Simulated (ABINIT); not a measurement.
## GaP: shift of the fundamental gap against temperature, fitted and tested on a withheld row

System: GaP, 2 Ga and 2 P in the cell, space group P6_3mc. Cell as run: a = 3.798, b = 3.798, c = 6.258 Å, angles 90.0, 90.0, 120.0°, 4 atoms. From the study “GaP: electron–phonon self-energy of the band edges in ABINIT”.

Method: DFT LDA, scalar-relativistic, plane waves, PseudoDojo norm-conserving pseudopotentials (ABINIT 10.8.3). Settings shared by all rows: cutoff 40 Ha, 18×18×12 k-mesh, fixed occupations, 3×3×2 q-mesh, fine mesh 18×18×12, 28 bands, sternheimer 1, zcut 0.01 eV, froehlich correction on. The Fröhlich pole makes the plain sum converge as a + b/N at large N. The last two meshes, N = 12 and 18, extrapolate to a = -59 meV, against -57 meV with the analytic term on the densest mesh; coarser meshes do not yet follow the law. Spin–orbit coupling is left out, which can shift and split bands of the heavier elements.

Non-adiabatic Allen-Heine-Cardona theory, fixed cell.

Computed values, one withheld:

| temperature (K) | shift of the fundamental gap (meV) |
| --- | --- |
| 0 | -57 |
| 100 | -77 |
| 200 | ? |
| 300 | -149 |
| 400 | -191 |
| 500 | -232 |
| 600 | -276 |
| 700 | -319 |
| 800 | -362 |

Q: What shift of the fundamental gap should the row at temperature = 200 K hold? Fit a suitable law to the other rows.

**Law.** In a one-oscillator model the gap shift follows the Bose–Einstein number n = 1/(exp(Θ/T) − 1). A scan over Θ on the fitted rows gives the least misfit at Θ = 190 K, and the rest is a straight line in n. In symbols, ΔE = c0 + c1 n, with shift of the fundamental gap in meV.

**Fit.** Least squares on 8 rows: the means are 1.84206 for n and -207.875 for the value; the sums about the means are Sxx = 12.9537 and Sxy = -1048.95. So c1 = Sxy/Sxx = -80.977 and c0 = -207.875 − c1 × 1.84206 = -58.71.

| temperature (K) | n | computed | fit | computed − fit |
| --- | --- | --- | --- | --- |
| 0 | 0 | -57 | -58.7 | 1.7 |
| 100 | 0.17587 | -77 | -73.0 | -4.0 |
| 300 | 1.1314 | -149 | -150.3 | 1.3 |
| 400 | 1.6447 | -191 | -191.9 | 0.9 |
| 500 | 2.1632 | -232 | -233.9 | 1.9 |
| 600 | 2.6842 | -276 | -276.1 | 0.1 |
| 700 | 3.2068 | -319 | -318.4 | -0.6 |
| 800 | 3.7303 | -362 | -360.8 | -1.2 |

An adiabatic single oscillator would have c0 = c1/2 = -40.5 meV; the fit has c0 = -58.7 meV. The two need not agree: several modes take part, and in a polar crystal a non-adiabatic part adds to the shift at all temperatures.

**Prediction.** At temperature = 200 K, n = 0.63063, so the law predicts -109.8 meV. The computed value is -110 meV, within one unit of its last digit of the prediction. The row lies between fitted rows, so this is an interpolation. The miss is of the size of the rounding of the printed values.

Wall times in the study that this comes from, which may hold more runs than are used here (ABINIT, LDA, GaP, 4 atoms, cutoff 40 Ha, q-mesh 3×3×2), all on 4 MPI ranks of Arm Neoverse V1, shared host:

| run | k-mesh | dense mesh | wall time |
| --- | --- | --- | --- |
| phonons and first-order potentials by linear response | 6×6×4 | – | 89 min |
| electron-phonon self-energy | 18×18×12 | 18×18×12 | 2.5 min |

Each time is that of one step. Some steps read the files of earlier runs, which need not all be listed here.

[Hosts, paths, dates, database ids (printed as entryN), source tags and the programs' standing remarks are cut or masked in the printed files.]
